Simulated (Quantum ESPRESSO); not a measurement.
## CaSi3Ir: which magnetic order is lowest

A self-consistent run ends on one state, which hangs on the start. Several orders of CaSi3Ir are started in Quantum ESPRESSO and their energies compared.

Main program and level: Quantum ESPRESSO 7.5; PBE; plane waves with GBRV 1.5 PBE potentials, no spin-orbit coupling.

This is a report of a sequence of runs, with most program output left out.

### Step 1. Starting point

It takes space group I4mm (No. 107, tetragonal). The conventional cell has a = 4.189 Å, b = 4.189 Å, c = 9.887 Å, α = 90.00°, β = 90.00°, γ = 90.00°. Ca has 12 Si at 3.10 to 3.31 Å and 4 Ir at 3.30 Å nearest. Nearest to Si lie 1 Ir at 2.35 Å and 4 Si at 2.57 Å and 4 Ca at 3.10 Å. Si has 2 Ir at 2.37 Å and 6 Si at 2.57 to 2.96 Å and 4 Ca at 3.17 to 3.31 Å nearest. Nearest to Ir lie 5 Si at 2.35 to 2.37 Å and 4 Ca at 3.30 Å. Farther neighbours are not listed.

The cell comes from Materials Project 2023-11-01, a database of computed structures, and need not be the stable phase.

### Step 2. Run 1 (ferro +)

The signs are those of the starting moments on the seeded atoms, the atoms that are given a moment.

The input, pw.in:

```
&CONTROL
  calculation = 'scf'
  prefix = 'pwscf'
  outdir = './tmp'
  pseudo_dir = './pseudo'
  disk_io = 'nowf'
/
&SYSTEM
  ibrav = 0
  celldm(1) = 8
  nat = 5
  ntyp = 3
  ecutwfc = 40
  ecutrho = 280
  nbnd = 28
  occupations = 'smearing'
  smearing = 'fd'
  degauss = 0.00367493
  nspin = 2
  starting_magnetization(1) = 0
  starting_magnetization(2) = 0
  starting_magnetization(3) = 0.0667
/
&ELECTRONS
  conv_thr = 1d-08
  electron_maxstep = 150
  mixing_beta = 0.3
/
ATOMIC_SPECIES
Ca     40.0780 ca_pbe_v1.uspp.F.UPF
Si     28.0850 si_pbe_v1.uspp.F.UPF
Ir    192.2170 ir_pbe_v1.2.uspp.F.UPF
CELL_PARAMETERS alat
  -0.4947547005156    0.4947547005156    1.1676812460340
   0.4947547005156   -0.4947547005156    1.1676812460340
   0.4947547005156    0.4947547005156   -1.1676812460340
ATOMIC_POSITIONS crystal
Ca      0.9999746500    0.9999746500    0.0000000000
Si      0.4089519400    0.4089519400    0.0000000000
Si      0.2590425900    0.7590425900    0.5000000000
Si      0.7590425900    0.2590425900    0.5000000000
Ir      0.6471182400    0.6471182400    0.0000000000
K_POINTS automatic
10 10 10 0 0 0
```

On the command line:

```bash
$ OMP_NUM_THREADS=1 mpirun -n 4 pw.x -nk 4 -in pw.in > pw.out
```

Wall time 3.6 min (4 MPI ranks of AMD EPYC 7571, shared host); peak memory 0.81 GiB; 14 min of CPU time.

Spin moment in the atom's sphere by atom:

| atom | spin moment in the atom's sphere (μB) |
| --- | --- |
| Ca1 | 0.0000 |
| Si2 | 0.0000 |
| Si3 | 0.0000 |
| Si4 | 0.0000 |
| Ir5 | 0.0001 |

This step gave:

* smearing term TS: 0.01719 eV
* magnetization: 0 μB
* absolute magnetization: 0 μB
* final state: non-magnetic

### Step 3. Start 2: antiferro q=(0,1/2,0) +−

This order needs a doubled cell of 10 atoms. The wavevector q is in fractions of the reciprocal vectors of the crystal's primitive cell, as the cells of these inputs are built from it; moments change sign between cells as cos(2π q·R).

The input, pw.in:

```
&CONTROL
  calculation = 'scf'
  prefix = 'pwscf'
  outdir = './tmp'
  pseudo_dir = './pseudo'
  disk_io = 'nowf'
/
&SYSTEM
  ibrav = 0
  celldm(1) = 8
  nat = 10
  ntyp = 4
  ecutwfc = 40
  ecutrho = 280
  nbnd = 50
  occupations = 'smearing'
  smearing = 'fd'
  degauss = 0.00367493
  nspin = 2
  starting_magnetization(1) = 0
  starting_magnetization(2) = 0
  starting_magnetization(3) = 0.0667
  starting_magnetization(4) = -0.0667
/
&ELECTRONS
  conv_thr = 2d-08
  electron_maxstep = 150
  mixing_beta = 0.3
/
ATOMIC_SPECIES
Ca     40.0780 ca_pbe_v1.uspp.F.UPF
Si     28.0850 si_pbe_v1.uspp.F.UPF
Ir1   192.2170 ir_pbe_v1.2.uspp.F.UPF
Ir2   192.2170 ir_pbe_v1.2.uspp.F.UPF
CELL_PARAMETERS alat
  -0.4947547005156    0.4947547005156    1.1676812460340
   0.9895094010312   -0.9895094010312    2.3353624920680
   0.4947547005156    0.4947547005156   -1.1676812460340
ATOMIC_POSITIONS crystal
Ca      0.9999746500    0.4999873250    0.0000000000
Ca      0.9999746500    0.9999873250    0.0000000000
Si      0.4089519400    0.2044759700    0.0000000000
Si      0.4089519400    0.7044759700    0.0000000000
Si      0.2590425900    0.3795212950    0.5000000000
Si      0.2590425900    0.8795212950    0.5000000000
Si      0.7590425900    0.1295212950    0.5000000000
Si      0.7590425900    0.6295212950    0.5000000000
Ir1     0.6471182400    0.3235591200    0.0000000000
Ir2     0.6471182400    0.8235591200    0.0000000000
K_POINTS automatic
10 5 10 0 0 0
```

Elapsed: 22 min, on 4 MPI ranks; peak memory 2.1 GiB.

Residual by cycle:

cycle, log10 residual and a bar from the least value:
```
        1        1.7 ##############################
        2        1.3 ############################
        3        0.2 ######################
        4        0.1 ######################
        5        0.0 #####################
        6       -0.5 ###################
        7       -2.2 ##########
        8       -2.2 ##########
        9       -2.8 ######
       10       -4.1
```

The run was cut off at its time limit.

After 10 cycles the residual stands at 8.4e-5.

### Step 4. Run 3 (antiferro q=(1/2,1/2,1/2) +−)

This order needs a doubled cell of 10 atoms.

The input, pw.in:

```
&CONTROL
  calculation = 'scf'
  prefix = 'pwscf'
  outdir = './tmp'
  pseudo_dir = './pseudo'
  disk_io = 'nowf'
/
&SYSTEM
  ibrav = 0
  celldm(1) = 8
  nat = 10
  ntyp = 4
  ecutwfc = 40
  ecutrho = 280
  nbnd = 50
  occupations = 'smearing'
  smearing = 'fd'
  degauss = 0.00367493
  nspin = 2
  starting_magnetization(1) = 0
  starting_magnetization(2) = 0
  starting_magnetization(3) = 0.0667
  starting_magnetization(4) = -0.0667
/
&ELECTRONS
  conv_thr = 2d-08
  electron_maxstep = 150
  mixing_beta = 0.3
/
ATOMIC_SPECIES
Ca     40.0780 ca_pbe_v1.uspp.F.UPF
Si     28.0850 si_pbe_v1.uspp.F.UPF
Ir1   192.2170 ir_pbe_v1.2.uspp.F.UPF
Ir2   192.2170 ir_pbe_v1.2.uspp.F.UPF
CELL_PARAMETERS alat
  -0.9895094010312    0.9895094010312    2.3353624920680
   0.0000000000000    0.0000000000000    2.3353624920680
   0.0000000000000    0.9895094010312    0.0000000000000
ATOMIC_POSITIONS crystal
Ca      0.0000000000    0.9999746500    0.0000000000
Ca      0.5000000000    0.9999746500    0.0000000000
Si      0.0000000000    0.4089519400    0.0000000000
Si      0.5000000000    0.4089519400    0.0000000000
Si      0.5000000000    0.7590425900    0.5000000000
Si      0.0000000000    0.7590425900    0.5000000000
Si      0.0000000000    0.2590425900    0.5000000000
Si      0.5000000000    0.2590425900    0.5000000000
Ir1     0.0000000000    0.6471182400    0.0000000000
Ir2     0.5000000000    0.6471182400    0.0000000000
K_POINTS automatic
5 10 10 0 0 0
```

It took 18 min on 4 MPI ranks; peak memory 1.6 GiB; 71 min of CPU time.

The spin moment in the atom's sphere vanishes on all atoms.

This step gave:

| Item | Value |
| --- | --- |
| smearing term TS | 0.03439 eV |
| magnetization | 0 μB |
| absolute magnetization | 0 μB |
| final state | non-magnetic |

### Step 5. Run 4 (antiferro q=(0,0,1/2) +−)

This order needs a doubled cell of 10 atoms.

The input, pw.in:

```
&CONTROL
  calculation = 'scf'
  prefix = 'pwscf'
  outdir = './tmp'
  pseudo_dir = './pseudo'
  disk_io = 'nowf'
/
&SYSTEM
  ibrav = 0
  celldm(1) = 8
  nat = 10
  ntyp = 4
  ecutwfc = 40
  ecutrho = 280
  nbnd = 50
  occupations = 'smearing'
  smearing = 'fd'
  degauss = 0.00367493
  nspin = 2
  starting_magnetization(1) = 0
  starting_magnetization(2) = 0
  starting_magnetization(3) = 0.0667
  starting_magnetization(4) = -0.0667
/
&ELECTRONS
  conv_thr = 2d-08
  electron_maxstep = 150
  mixing_beta = 0.3
/
ATOMIC_SPECIES
Ca     40.0780 ca_pbe_v1.uspp.F.UPF
Si     28.0850 si_pbe_v1.uspp.F.UPF
Ir1   192.2170 ir_pbe_v1.2.uspp.F.UPF
Ir2   192.2170 ir_pbe_v1.2.uspp.F.UPF
CELL_PARAMETERS alat
  -0.4947547005156    0.4947547005156    1.1676812460340
   0.4947547005156   -0.4947547005156    1.1676812460340
   0.9895094010312    0.9895094010312   -2.3353624920680
ATOMIC_POSITIONS crystal
Ca      0.9999746500    0.9999746500    0.0000000000
Ca      0.9999746500    0.9999746500    0.5000000000
Si      0.4089519400    0.4089519400    0.0000000000
Si      0.4089519400    0.4089519400    0.5000000000
Si      0.2590425900    0.7590425900    0.2500000000
Si      0.2590425900    0.7590425900    0.7500000000
Si      0.7590425900    0.2590425900    0.2500000000
Si      0.7590425900    0.2590425900    0.7500000000
Ir1     0.6471182400    0.6471182400    0.0000000000
Ir2     0.6471182400    0.6471182400    0.5000000000
K_POINTS automatic
10 10 5 0 0 0
```

Wall time 14 min (4 MPI ranks); peak memory 1.7 GiB.

Residual by cycle:

cycle, log10 residual and a bar from the least value:
```
        1        1.7 ##############################
        2        1.3 ###########################
        3        0.2 ####################
        4        0.1 ####################
        5        0.0 ###################
        6       -0.5 ################
        7       -3.0
```

The run was cut off at its time limit.

After 7 cycles the residual stands at 0.0010.

### Step 6. Energies of the orders

An order is kept where moments of 0.15 μB or more survive with the typed signs; meshes match where a doubled cell samples the same k points as the first cell.

Orders:

| start | final state | typed order kept | energy over the lowest (meV a seeded atom) | largest site moment (μB) | net moment (μB a cell of the first run) | mesh matched | CPU time (s) |
| --- | --- | --- | --- | --- | --- | --- | --- |
| ferro + | non-magnetic | no | 8.50e-4 | 0 | 0 | yes | 867.2 |
| antiferro q=(1/2,1/2,1/2) +- | non-magnetic | no | 0 | 0 | 0 | yes | 4253 |

### Step 7. Results

```yaml
lowest_state_found: non-magnetic (from ferro + and antiferro q=(1/2,1/2,1/2) +-)
largest_site_moment: 0 μB
```

In words: The lowest state carries no moment, and no start kept one. This is the lowest of 2 collinear or spinless starts, no proof of the ground state. 2 further starts did not converge.

[Logs and program files are shortened in this print: banners, set-up blocks, solver, clock and traceback lines can be left out without a mark of their own.]

[Logs are printed without paths, hosts, clocks, repeated set-up lines and the standing remarks that a program may print on its own settings, such as how far it seeks lower states.]

[Hosts, paths, dates, database ids (printed as entryN), source tags and the programs' standing remarks are cut or masked in the printed files.]

[Where a cell is said to come from a database of computed structures, the database is the Materials Project.]
